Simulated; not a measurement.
**YF3 (Pnma): V_Y, q = 0**

One charge state (0) of a vacancy in YF3 (Pnma), run in a cell of 64 host atoms with 1 Y taken out.

Main program and level: unnamed code; plane-wave PAW DFT, PBEsol; relaxation and single points of a defect supercell.

### 1. The structure

The cell holds 63 atoms: 15 Y and 48 F. Cell: a = 9.320 Å, b = 9.320 Å, c = 8.738 Å, α = 90.0°, β = 90.0°, γ = 85.6°. It derives from YF3 (space group Pnma). Nearest the centre at fractional (0.560, 0.690, 0.719): F53 at 2.28 Å, F41 at 2.28 Å, F57 at 2.28 Å, F44 at 2.28 Å, F61 at 2.28 Å, F48 at 2.29 Å, F46 at 2.30 Å, F63 at 2.30 Å.

Structure file:

```xyz
63
Lattice="6.3310 6.8394 0.0000 -6.3310 6.8394 0.0000 0.0000 0.0000 8.7381" Properties=species:S:1:pos:R:3 pbc="T T T"
Y    -2.3368    5.1295    4.1010
Y     3.9943    5.1295    4.1010
Y    -0.8287    1.7098    1.9165
Y    -0.8287    8.5492    1.9165
Y     0.8287    5.1295    2.4525
Y     0.8287   11.9689    2.4525
Y    -3.9943    8.5492    0.2680
Y     2.3368    8.5492    0.2680
F     1.0450    2.9878    1.6515
F     1.0450    9.8272    1.6515
F     2.1205    3.8515    3.8360
F     2.1205   10.6909    3.8360
F    -2.1205    7.2712    0.5330
F     4.2105    7.2712    0.5330
F    -1.0450    6.4075    2.7175
F     5.2860    6.4075    2.7175
F    -3.0192    8.5492    2.5753
F     3.3118    8.5492    2.5753
F    -0.1463    5.1295    0.3908
F    -0.1463   11.9689    0.3908
F     0.1463    1.7098    3.9782
F     0.1463    8.5492    3.9782
F    -3.3118    5.1295    1.7937
F     3.0192    5.1295    1.7937
F    -5.2860    7.2712    1.6515
F     1.0450    7.2712    1.6515
F    -4.2105    6.4075    3.8360
F     2.1205    6.4075    3.8360
F    -2.1205    2.9878    0.5330
F    -2.1205    9.8272    0.5330
F    -1.0450    3.8515    2.7175
F    -1.0450   10.6909    2.7175
Y    -2.3368    5.1295    8.4700
Y     3.9943    5.1295    8.4700
Y    -0.8287    1.7098    6.2855
Y     0.8287    5.1295    6.8216
Y     0.8287   11.9689    6.8216
Y    -3.9943    8.5492    4.6370
Y     2.3368    8.5492    4.6370
F     1.0450    2.9878    6.0206
F     1.0450    9.8272    6.0206
F     2.1205    3.8515    8.2051
F     2.1205   10.6909    8.2051
F    -2.1205    7.2712    4.9020
F     4.2105    7.2712    4.9020
F    -1.0450    6.4075    7.0865
F     5.2860    6.4075    7.0865
F    -3.0192    8.5492    6.9444
F     3.3118    8.5492    6.9444
F    -0.1463    5.1295    4.7598
F    -0.1463   11.9689    4.7598
F     0.1463    1.7098    8.3472
F     0.1463    8.5492    8.3472
F    -3.3118    5.1295    6.1627
F     3.0192    5.1295    6.1627
F    -5.2860    7.2712    6.0206
F     1.0450    7.2712    6.0206
F    -4.2105    6.4075    8.2051
F     2.1205    6.4075    8.2051
F    -2.1205    2.9878    4.9020
F    -2.1205    9.8272    4.9020
F    -1.0450    3.8515    7.0865
F    -1.0450   10.6909    7.0865
```

The host's dielectric constants go in as inputs: (2.82, 2.74, 2.68) for the electrons alone, (10.04, 9.91, 15.72) with the ions, from a response run on this crystal (DFPT, PBEsol) at that run's own cell.

The cell's shortest repeat is 8.7 Å.

The total moment is held at 1 μB.

### 2. Relaxation, PBEsol

Random displacements of about 0.05 Å break the site symmetry at the start, so that the relaxation can reach a distorted minimum if there is one. Forces are taken at one point at (¼, ¼, ¼). The electron count is odd, so at least one spin is unpaired; this run locks the moment at 1 μB.

Contents of q0_M1.relax/input.yaml:

```yaml
crystal:
  lattice:
    - [6.33103595, 6.83936158, 0.0]
    - [-6.33103595, 6.83936158, 0.0]
    - [0.0, 0.0, 4.36903083]
  atoms:
    - { symbol: "Y", position: [0.19045052, 0.55954948, 0.93865484] }
    - { symbol: "Y", position: [0.69045052, 0.05954948, 0.93865484] }
    - { symbol: "Y", position: [0.05954948, 0.19045052, 0.43865484] }
    - { symbol: "Y", position: [0.55954948, 0.69045052, 0.43865484] }
    - { symbol: "Y", position: [0.44045052, 0.30954948, 0.56134516] }
    - { symbol: "Y", position: [0.94045052, 0.80954948, 0.56134516] }
    - { symbol: "Y", position: [0.30954948, 0.94045052, 0.06134516] }
    - { symbol: "Y", position: [0.80954948, 0.44045052, 0.06134516] }
    - { symbol: F, position: [0.30095837, 0.13589913, 0.3780092] }
    - { symbol: F, position: [0.80095837, 0.63589913, 0.3780092] }
    - { symbol: F, position: [0.44904163, 0.11410087, 0.8780092] }
    - { symbol: F, position: [0.94904163, 0.61410087, 0.8780092] }
    - { symbol: F, position: [0.36410087, 0.69904163, 0.1219908] }
    - { symbol: F, position: [0.86410087, 0.19904163, 0.1219908] }
    - { symbol: F, position: [0.38589913, 0.55095837, 0.6219908] }
    - { symbol: F, position: [0.88589913, 0.05095837, 0.6219908] }
    - { symbol: F, position: [0.38655222, 0.86344778, 0.58945129] }
    - { symbol: F, position: [0.88655222, 0.36344778, 0.58945129] }
    - { symbol: F, position: [0.36344778, 0.38655222, 0.08945129] }
    - { symbol: F, position: [0.86344778, 0.88655222, 0.08945129] }
    - { symbol: F, position: [0.13655222, 0.11344778, 0.91054871] }
    - { symbol: F, position: [0.63655222, 0.61344778, 0.91054871] }
    - { symbol: F, position: [0.11344778, 0.63655222, 0.41054871] }
    - { symbol: F, position: [0.61344778, 0.13655222, 0.41054871] }
    - { symbol: F, position: [0.11410087, 0.94904163, 0.3780092] }
    - { symbol: F, position: [0.61410087, 0.44904163, 0.3780092] }
    - { symbol: F, position: [0.13589913, 0.80095837, 0.8780092] }
    - { symbol: F, position: [0.63589913, 0.30095837, 0.8780092] }
    - { symbol: F, position: [0.05095837, 0.38589913, 0.1219908] }
    - { symbol: F, position: [0.55095837, 0.88589913, 0.1219908] }
    - { symbol: F, position: [0.19904163, 0.36410087, 0.6219908] }
    - { symbol: F, position: [0.69904163, 0.86410087, 0.6219908] }
  supercell: [1, 1, 2]
  defects: [{ vacancy: 35 }]
basis:
  ecutwfc: 420
  xc_grid: 2
hamiltonian:
  xc: pbesol
kpoints:
  mp_grid: { grid: [1, 1, 1], shift: [0.25, 0.25, 0.25] }
magnetization:
  spin_polarized: true
  initial_magnetization: 1
  spin_locking: { lock_magnetization: hard }
scf:
  occupations: { method: fixed }
  max_iter: 100
output:
  forces: true
  charged_corrections: { epsilon: [2.82, 2.74, 2.68], static_epsilon: [10.04, 9.91, 15.72] }
relax:
  f_tol: 0.02
  max_steps: 80
  random_displacement: { amplitude: 0.05, seed: 772 }
checkpoint:
  write: "../q0_M1.relax.run"
  compress: false
  write_wavefunctions: true
  write_every: 100000
```

Started as:

```console
$ dft run input.yaml --threads 8 --pin off --max-ram 14131MiB --backend cpu --events-out ev --progress --plain --runs-dir out
```

Numbers of over 12 decimals in the logs are rounded to 6 here.

The log of the run:

```text
[... repeated set-up lines and file paths are left out, and long positions are rounded to six places ...]
Engine: dft, aarch64-unknown-linux-gnu
Pseudopotentials: kind: paw
Pseudopotential: Y, paw, valence charge 11, recommended cutoff 420 eV (normal), Y.paw
Pseudopotential: F, paw, valence charge 7, recommended cutoff 420 eV (normal), F.paw
Functional definition: PBEsol
  exchange = pbesol_x
  correlation = pbesol_c
Crystal: 63 atoms, lattice volume = 756.720 Å³
Basis set: ecut = 420 eV, 14795 PW (Γ), exchange–correlation on 128×128×120 points (8 copies of the dense FFT grid, shifted against one another)
Bands: 314, of which v1, the nominal top of the filled ones, is band 251 counted from 1 (250 counted from 0)
Symmetry: 1 space group operations
k-points: 1
Non-local potential: Y, projectors of the file, l = 0: 3, l = 1: 2, l = 2: 2, l = 3: 1
Non-local potential: F, projectors of the file, l = 0: 2, l = 1: 2, l = 2: 1
PAW form: soft (Blöchl's): semilocal exchange-correlation on the pseudo side does not see the compensation charge
PAW frozen core: Y, regenerated for the run's functional, and the local potential with it (the file was generated under x = pbe(κ = 0.804, μ = 0.219515), c = pbe(β = 0.066725))
PAW frozen core: F, regenerated for the run's functional, and the local potential with it (the file was generated under x = pbe(κ = 0.804, μ = 0.219515), c = pbe(β = 0.066725))
PAW one-centre angular grid: Y, 590 points (default); XC on 64 Gauss nodes
PAW one-centre angular grid: F, 110 points (default); XC on 64 Gauss nodes
Initial density: superposition of atomic densities (chi_scale 0.1, normalization cell, long waves kept (reshape's long-wave potential 0.58 eV rms))
Starting moments: Σ|m| = 1 μB on 63 of 63 sites
Initial wavefunctions: pseudopotential atomic-orbital guess
Functional: x = pbesol(κ = 0.804, μ = 0.123457), c = pbesol(β = 0.046)
SCF iter   1: F=—  HF=-95489.369562 eV  |F-HF|=—  |Δ(HF+E_count)|=         —  Δρ=6.72e-2 (↑6.04e-2 ↓6.72e-2)  dr2=1.39e2  dr2_m=9.67e-1  M=1.000 μB ∫|m|=1.090 μB  β_m=0.30  ethr=3.10e-3  ⟨swp⟩=5.0  Hψ=1850  notcnv=0  defer=116
preconditioner: auto → Resta (q_TF=auto, 2.547 Å⁻¹)  ε∞=4.4  [insulator: Δε(μ)=0.131 eV  Ē_g=15.789 eV  n_scr=218 (ndim 8)  ℏωp=29.3 eV  f_vac=0.008  ε∞_Penn≈4.4]
spin=Collinear: Resta preconditioning applied to the charge; magnetization (m = ρ↑ − ρ↓) channel mixes plain (no charge-response kernel on spin).
SCF iter   2: F=—  HF=-95468.557652 eV  |F-HF|=—  |Δ(HF+E_count)|=    2.08e1  Δρ=4.77e-2 (↑3.41e-2 ↓4.77e-2)  dr2=6.30e1  dr2_m=1.12e0  M=1.000 μB ∫|m|=1.109 μB  β_m=0.33  ethr=3.10e-3  ⟨swp⟩=3.0  Hψ=1114  notcnv=0  defer=121
SCF iter   3: F=—  HF=-95465.716117 eV  |F-HF|=—  |Δ(HF+E_count)|=    2.84e0  Δρ=3.97e-2 (↑2.97e-2 ↓3.97e-2)  dr2=3.90e1  dr2_m=6.64e-1  M=1.000 μB ∫|m|=1.100 μB  β_m=0.31  ethr=3.10e-3  ⟨swp⟩=3.0  Hψ=1294  notcnv=0  defer=121
SCF iter   4: F=—  HF=-95462.886891 eV  |F-HF|=—  |Δ(HF+E_count)|=    2.83e0  Δρ=4.90e-2 (↑3.07e-2 ↓4.90e-2)  dr2=5.42e1  dr2_m=1.34e0  M=1.000 μB ∫|m|=1.131 μB  β_m=0.26  ethr=3.10e-3  ⟨swp⟩=2.5  Hψ=1069  notcnv=0  defer=121
SCF iter   5: F=—  HF=-95461.330602 eV  |F-HF|=—  |Δ(HF+E_count)|=    1.56e0  Δρ=3.64e-2 (↑2.88e-2 ↓3.64e-2)  dr2=3.60e1  dr2_m=6.61e-1  M=1.000 μB ∫|m|=1.190 μB  β_m=0.30  ethr=3.10e-3  ⟨swp⟩=2.0  Hψ=819  notcnv=0  defer=121
SCF iter   6: F=—  HF=-95460.778201 eV  |F-HF|=—  |Δ(HF+E_count)|=   5.52e-1  Δρ=4.17e-2 (↑2.52e-2 ↓4.17e-2)  dr2=3.97e1  dr2_m=1.12e0  M=1.000 μB ∫|m|=1.138 μB  β_m=0.14  ethr=3.10e-3  ⟨swp⟩=2.0  Hψ=664  notcnv=0  defer=121
SCF iter   7: F=—  HF=-95460.092374 eV  |F-HF|=—  |Δ(HF+E_count)|=   6.86e-1  Δρ=3.27e-2 (↑2.52e-2 ↓3.27e-2)  dr2=2.34e1  dr2_m=6.12e-1  M=1.000 μB ∫|m|=1.156 μB  β_m=0.18  ethr=3.10e-3  ⟨swp⟩=2.0  Hψ=676  notcnv=0  defer=121
SCF iter   8: F=—  HF=-95460.134325 eV  |F-HF|=—  |Δ(HF+E_count)|=   4.20e-2  Δρ=4.64e-2 (↑2.94e-2 ↓4.64e-2)  dr2=4.80e1  dr2_m=1.08e0  M=1.000 μB ∫|m|=1.149 μB  β_m=0.15  ethr=3.10e-3  ⟨swp⟩=2.0  Hψ=518  notcnv=0  defer=121
SCF iter   9: F=—  HF=-95458.816028 eV  |F-HF|=—  |Δ(HF+E_count)|=    1.32e0  Δρ=2.70e-2 (↑1.88e-2 ↓2.70e-2)  dr2=1.29e1  dr2_m=7.11e-1  M=1.000 μB ∫|m|=1.492 μB  β_m=0.57  ethr=3.10e-3  ⟨swp⟩=2.0  Hψ=678  notcnv=0  defer=121
SCF iter  10: F=—  HF=-95459.255950 eV  |F-HF|=—  |Δ(HF+E_count)|=   4.40e-1  Δρ=3.69e-2 (↑2.48e-2 ↓3.69e-2)  dr2=3.15e1  dr2_m=7.41e-1  M=1.000 μB ∫|m|=1.145 μB  β_m=0.38  ethr=2.58e-3  ⟨swp⟩=2.0  Hψ=551  notcnv=0  defer=122  recentre
SCF iter  11: F=—  HF=-95458.864030 eV  |F-HF|=—  |Δ(HF+E_count)|=   3.92e-1  Δρ=3.60e-2 (↑2.18e-2 ↓3.60e-2)  dr2=2.77e1  dr2_m=9.81e-1  M=1.000 μB ∫|m|=1.208 μB  β_m=0.30  ethr=2.58e-3  ⟨swp⟩=2.0  Hψ=679  notcnv=0  defer=122
SCF iter  12: F=—  HF=-95458.691383 eV  |F-HF|=—  |Δ(HF+E_count)|=   1.73e-1  Δρ=2.71e-2 (↑1.57e-2 ↓2.71e-2)  dr2=1.36e1  dr2_m=4.49e-1  M=1.000 μB ∫|m|=1.239 μB  β_m=0.30  ethr=2.58e-3  ⟨swp⟩=2.0  Hψ=514  notcnv=0  defer=117
SCF iter  13: F=—  HF=-95458.445450 eV  |F-HF|=—  |Δ(HF+E_count)|=   2.46e-1  Δρ=2.43e-2 (↑1.55e-2 ↓2.43e-2)  dr2=1.21e1  dr2_m=6.62e-1  M=1.000 μB ∫|m|=1.523 μB  β_m=0.21  ethr=2.58e-3  ⟨swp⟩=2.0  Hψ=514  notcnv=0  defer=117
SCF iter  14: F=—  HF=-95458.333317 eV  |F-HF|=—  |Δ(HF+E_count)|=   1.12e-1  Δρ=2.66e-2 (↑2.04e-2 ↓2.66e-2)  dr2=2.01e1  dr2_m=4.17e-1  M=1.000 μB ∫|m|=1.349 μB  β_m=0.17  ethr=2.42e-3  ⟨swp⟩=2.0  Hψ=592  notcnv=0  defer=117
SCF iter  15: F=—  HF=-95458.124825 eV  |F-HF|=—  |Δ(HF+E_count)|=   2.08e-1  Δρ=1.69e-2 (↑1.24e-2 ↓1.69e-2)  dr2=4.17e0  dr2_m=6.02e-1  M=1.000 μB ∫|m|=2.242 μB  β_m=0.15  ethr=2.42e-3  ⟨swp⟩=1.5  Hψ=593  notcnv=0  defer=117
SCF iter  16: F=—  HF=-95458.011117 eV  |F-HF|=—  |Δ(HF+E_count)|=   1.14e-1  Δρ=1.59e-2 (↑1.59e-2 ↓1.38e-2)  dr2=4.39e0  dr2_m=5.97e-1  M=1.000 μB ∫|m|=2.060 μB  β_m=0.03  ethr=8.32e-4  ⟨swp⟩=1.5  Hψ=513  notcnv=0  defer=117
SCF iter  17: F=—  HF=-95457.962081 eV  |F-HF|=—  |Δ(HF+E_count)|=   4.90e-2  Δρ=1.51e-2 (↑1.51e-2 ↓1.38e-2)  dr2=5.85e0  dr2_m=3.10e-1  M=1.000 μB ∫|m|=1.728 μB  β_m=0.07  ethr=8.32e-4  ⟨swp⟩=2.0  Hψ=513  notcnv=0  defer=117
SCF iter  18: F=—  HF=-95457.881727 eV  |F-HF|=—  |Δ(HF+E_count)|=   8.04e-2  Δρ=1.28e-2 (↑1.05e-2 ↓1.28e-2)  dr2=1.56e0  dr2_m=5.85e-1  M=1.000 μB ∫|m|=2.296 μB  β_m=0.06  ethr=8.32e-4  ⟨swp⟩=1.0  Hψ=511  notcnv=0  defer=117
SCF iter  19: F=—  HF=-95457.891280 eV  |F-HF|=—  |Δ(HF+E_count)|=   9.55e-3  Δρ=1.53e-2 (↑1.06e-2 ↓1.53e-2)  dr2=3.18e0  dr2_m=5.46e-1  M=1.000 μB ∫|m|=2.173 μB  β_m=0.08  ethr=3.12e-4  ⟨swp⟩=2.0  Hψ=592  notcnv=0  defer=121
[...]
SCF iter   2: F=—  HF=-95459.411462 eV  |F-HF|=—  |Δ(HF+E_count)|=   1.47e-2  Δρ=9.90e-3 (↑9.90e-3 ↓5.84e-4)  dr2=7.55e-1  dr2_m=1.63e-1  M=1.000 μB ∫|m|=3.141 μB  β_m=0.13  ethr=5.38e-6  ⟨swp⟩=2.0  Hψ=700  notcnv=0  defer=123  recentre
SCF iter   3: F=—  HF=-95459.396434 eV  |F-HF|=—  |Δ(HF+E_count)|=   1.50e-2  Δρ=1.17e-3 (↑1.17e-3 ↓5.67e-4)  dr2=1.04e-2  dr2_m=2.81e-3  M=1.000 μB ∫|m|=3.117 μB  β_m=0.15  ethr=5.38e-6  ⟨swp⟩=2.0  Hψ=701  notcnv=0  defer=118
SCF iter   4: F=—  HF=-95459.396336 eV  |F-HF|=—  |Δ(HF+E_count)|=   9.78e-5  Δρ=1.18e-3 (↑1.18e-3 ↓4.55e-4)  dr2=1.11e-2  dr2_m=2.64e-3  M=1.000 μB ∫|m|=3.118 μB  β_m=0.08  ethr=2.08e-6  ⟨swp⟩=1.5  Hψ=511  notcnv=0  defer=118
SCF iter   5: F=—  HF=-95459.396119 eV  |F-HF|=—  |Δ(HF+E_count)|=   2.17e-4  Δρ=3.55e-4 (↑2.86e-4 ↓3.55e-4)  dr2=7.07e-4  dr2_m=3.22e-4  M=1.000 μB ∫|m|=3.117 μB  β_m=0.12  ethr=2.08e-6  ⟨swp⟩=1.0  Hψ=510  notcnv=0  defer=118
SCF iter   6: F=—  HF=-95459.396132 eV  |F-HF|=—  |Δ(HF+E_count)|=   1.32e-5  Δρ=1.86e-4 (↑1.74e-4 ↓1.86e-4)  dr2=2.90e-4  dr2_m=1.03e-4  M=1.000 μB ∫|m|=3.118 μB  β_m=0.19  ethr=1.41e-7  ⟨swp⟩=2.0  Hψ=881  notcnv=0  defer=118
SCF iter   7: F=—  HF=-95459.396150 eV  |F-HF|=—  |Δ(HF+E_count)|=   1.77e-5  Δρ=2.26e-4 (↑2.26e-4 ↓4.55e-5)  dr2=3.69e-4  dr2_m=9.06e-5  M=1.000 μB ∫|m|=3.118 μB  β_m=0.24  ethr=5.79e-8  ⟨swp⟩=2.0  Hψ=935  notcnv=0  defer=118
SCF iter   8: F=—  HF=-95459.396138 eV  |F-HF|=—  |Δ(HF+E_count)|=   1.15e-5  Δρ=7.86e-5 (↑7.86e-5 ↓3.43e-5)  dr2=4.31e-5  dr2_m=1.19e-5  M=1.000 μB ∫|m|=3.118 μB  β_m=0.35  ethr=5.79e-8  ⟨swp⟩=1.0  Hψ=510  notcnv=0  defer=118
SCF iter   9: F=—  HF=-95459.397498 eV  |F-HF|=—  |Δ(HF+E_count)|=   1.36e-3  Δρ=5.79e-5 (↑5.79e-5 ↓1.39e-5)  dr2=2.58e-5  dr2_m=5.45e-6  M=1.000 μB ∫|m|=3.118 μB  β_m=0.29  ethr=8.60e-9  ⟨swp⟩=1.0  Hψ=510  notcnv=0  defer=118
SCF iter  10: F=—  HF=-95459.397497 eV  |F-HF|=—  |Δ(HF+E_count)|=   9.19e-7  Δρ=1.04e-5 (↑1.04e-5 ↓5.17e-6)  dr2=9.27e-7  dr2_m=1.90e-7  M=1.000 μB ∫|m|=3.118 μB  β_m=0.33  ethr=5.14e-9  ⟨swp⟩=1.0  Hψ=510  notcnv=0  defer=118
SCF iter  11: F=—  HF=-95459.397497 eV  |F-HF|=—  |Δ(HF+E_count)|=   5.42e-8  Δρ=5.56e-6 (↑5.56e-6 ↓3.48e-6)  dr2=3.30e-7  dr2_m=5.91e-8  M=1.000 μB ∫|m|=3.118 μB  β_m=0.48  ethr=1.85e-10  ⟨swp⟩=2.0  Hψ=729  notcnv=0  defer=118
SCF iter  12: F=—  HF=-95459.397497 eV  |F-HF|=—  |Δ(HF+E_count)|=   9.35e-8  Δρ=1.17e-5 (↑1.17e-5 ↓3.80e-6)  dr2=1.06e-6  dr2_m=2.38e-7  M=1.000 μB ∫|m|=3.118 μB  β_m=0.39  ethr=6.59e-11  ⟨swp⟩=2.0  Hψ=740  notcnv=0  defer=118  recentre
SCF iter  13: F=—  HF=-95459.397497 eV  |F-HF|=—  |Δ(HF+E_count)|=   8.88e-9  Δρ=8.76e-6 (↑8.76e-6 ↓1.18e-6)  dr2=5.23e-7  dr2_m=1.26e-7  M=1.000 μB ∫|m|=3.118 μB  β_m=0.29  ethr=6.59e-11  ⟨swp⟩=2.0  Hψ=664  notcnv=0  defer=118
iter 14 did not close the SCF: its close was put off for a magnetic moment that had not settled (scf_convergence_deferred on its scf_iter line)
SCF iter  14: F=-95459.397497 eV  HF=-95459.397497 eV  |F-HF|=5.97e-8  |Δ(HF+E_count)|=   3.87e-9  Δρ=3.21e-6 (↑3.21e-6 ↓6.20e-7)  dr2=7.90e-8  dr2_m=1.74e-8  M=1.000 μB ∫|m|=3.118 μB  β_m=0.25  ethr=2.00e-11  ⟨swp⟩=2.0  Hψ=1402  notcnv=0
SCF iter  15: F=-95459.397497 eV  HF=-95459.397497 eV  |F-HF|=4.99e-9  |Δ(HF+E_count)|=  2.47e-10  Δρ=1.36e-6 (↑1.36e-6 ↓5.12e-7)  dr2=1.21e-8  dr2_m=3.68e-9  M=1.000 μB ∫|m|=3.118 μB  ethr=1.58e-11  ⟨swp⟩=1.0  Hψ=1146  notcnv=0
SCF 14 converged in 15 iterations: F = -95459.397497 eV  dr2 = 1.21e-8
relax step  14: F+E_penalty+E_count = -95459.39749731 eV  Δ(F+E_penalty+E_count) = -6.134e-4 eV  max|allowed force component| = 1.304e-2 eV/Å  Δτ_max = 0.0089 Å  (15 SCF iters, accepted)
NSCF: frozen V_eff on 1 k-points
the band table was solved once a step of the walk had ended and its energy, with any forces and stress, was formed, with the checks that follow a solve (2623 applications of the Hamiltonian). They found nothing against the state; [...]
SCF converged after 15 iterations
Stability checked in part: among states of this total moment the steps that led to this state did not find it unstable. No probe was made; neither looks for a lower state of another moment (fixed_total_moment; see scf.lower_state_search)
Magnetization: 1.0000 μB (251.0000 up, 250.0000 down)
Absolute magnetization: 3.1230 μB (∫|ρ↑−ρ↓|, with the PAW one-centre terms)
Spin contamination: 1.0041 ħ² per cell (⟨S²⟩ above its minimum at these occupations)
Per-site moments (μB) at R_I (Å): [(-0.00127527, 0.931394), (-0.00136946, 0.929260), (3.649005783657195e-5, 0.936850), [... 60 left out ...]
Free energy (F): -95459.397497 eV
Harris-Foulkes:  -95459.397497 eV  (|F-HF|=4.99e-9)
Internal energy: -95459.397497 eV  (E = F + TS)
E sigma→0 (E₀):  -95459.397497 eV
Fermi energy:    5.043600 (↑ 5.043600, ↓ 4.942338) eV
--- Per-component energies (eV) ---
  E_band       = -2732.274991
  E_kinetic    = 14476.285864
  E_local      = -33414.219545  (includes V_loc(G=0)·N_el)
  E_nonlocal   = 4308.168297
  E_hartree    = 11870.524543
  E_xc         = -6370.861157
  E_vxc        = -7868.287608  (∫ρ·V_xc dr)
  E_paw        = -50895.114666  (= ΣΔE_a)
  E_vpaw       = -3975.369400  (= ΣTr[D̂ρ^β])
  E_aug_tail   = 0.097931  (compensation charges beyond the density's cutoff)
  E_ewald      = -35438.547601
  E_core_change = 4.268838  (= ΣΔE_core)
  E_smearing   = -0.000000  (= −TS)
  E_closure    = 0.000000  (closes the sum)
  Σ components = -95459.397497   (vs F -95459.397497, Δ=0.00e0)
--- Forces (eV/Å), atoms counted from 1 ---
  atom   1  Y     -0.00520259    -0.00003883     0.00096886
  atom   2  Y     -0.00470263     0.00027343     0.00975829
  [... 10 atoms left out ...]
  atom  13  F      0.00120040    -0.00555218    -0.00210276
  [... 8 atoms left out ...]
  atom  22  F      0.00273570     0.00090562     0.00324681
  [... 18 atoms left out ...]
  atom  41  F      0.00298571    -0.00044338     0.00044170
  [... 2 atoms left out ...]
  atom  44  F     -0.00118049     0.00093795    -0.00331220
  [... 1 atom left out ...]
  atom  46  F      0.00223515     0.00156192    -0.00051539
  [... 1 atom left out ...]
  atom  48  F      0.00220320     0.00102513    -0.00228599
  [... 4 atoms left out ...]
  atom  53  F     -0.00191699     0.00171093    -0.00399649
  [... 3 atoms left out ...]
  atom  57  F      0.00118605    -0.00184480    -0.00319233
  [... 3 atoms left out ...]
  atom  61  F      0.00233899     0.00140435     0.00569300
  [... 1 atom left out ...]
  atom  63  F     -0.00197817    -0.00327951    -0.00337816
  max |Σ_I F_I| component: 5.73e-5 eV/Å
--- Band table (eV) ---
  k-point 0 ↑: bands = ["-33.7650", "-33.7217", "-33.6237", "-33.6217", [... 306 left out ...] "14.9845", "15.0215", "15.0410", "15.0734"]
  k-point 0 ↓: bands = ["-33.7637", "-33.7212", "-33.6246", "-33.6221", [... 306 left out ...] "14.9897", "15.0224", "15.0385", "15.0748"]
--- Relaxed structure (14 steps of the walk, 12 accepted, 0 SCFs on fresh bases) ---
  F+E_penalty+E_count = -95459.39749731 eV   max|allowed force component| = 1.304e-2 eV/Å
  atoms:
    - { symbol: Y, position: [0.189057, 0.555002, 0.469471] }
    - { symbol: Y, position: [0.694734, 0.060856, 0.468541] }
    [... 10 atoms left out ...]
    - { symbol: F, position: [0.355262, 0.708111, 0.066629] }
    [... 8 atoms left out ...]
    - { symbol: F, position: [0.650516, 0.599900, 0.429027] }
    [... 18 atoms left out ...]
    - { symbol: F, position: [0.819283, 0.631938, 0.684636] }
    [... 2 atoms left out ...]
    - { symbol: F, position: [0.366356, 0.672139, 0.588973] }
    [... 1 atom left out ...]
    - { symbol: F, position: [0.378545, 0.568599, 0.796534] }
    [... 1 atom left out ...]
    - { symbol: F, position: [0.364755, 0.885085, 0.789932] }
    [... 4 atoms left out ...]
    - { symbol: F, position: [0.647593, 0.616443, 0.978249] }
    [... 3 atoms left out ...]
    - { symbol: F, position: [0.618675, 0.435604, 0.689021] }
    [... 3 atoms left out ...]
    - { symbol: F, position: [0.577896, 0.884287, 0.589143] }
    [... 1 atom left out ...]
    - { symbol: F, position: [0.680924, 0.871367, 0.795974] }
```

The job ended after 5.6 min (8 threads of Arm Neoverse V1, shared host; peak memory 2.8 GiB).

[end of part 1 of 2]

[Logs are printed without paths, hosts, clocks, repeated set-up lines and the standing remarks that a program may print on its own settings, such as how far it seeks lower states.]

[Hosts, paths, dates, database ids (printed as entryN), source tags and the programs' standing remarks are cut or masked in the printed files.]

[A defect's name tells the site on which it was built; relaxed atoms can leave that site.]

[For some hosts the program warned that the k-mesh of the response run may be too coarse for force constants and the static dielectric constant; such warnings are not shown here.]
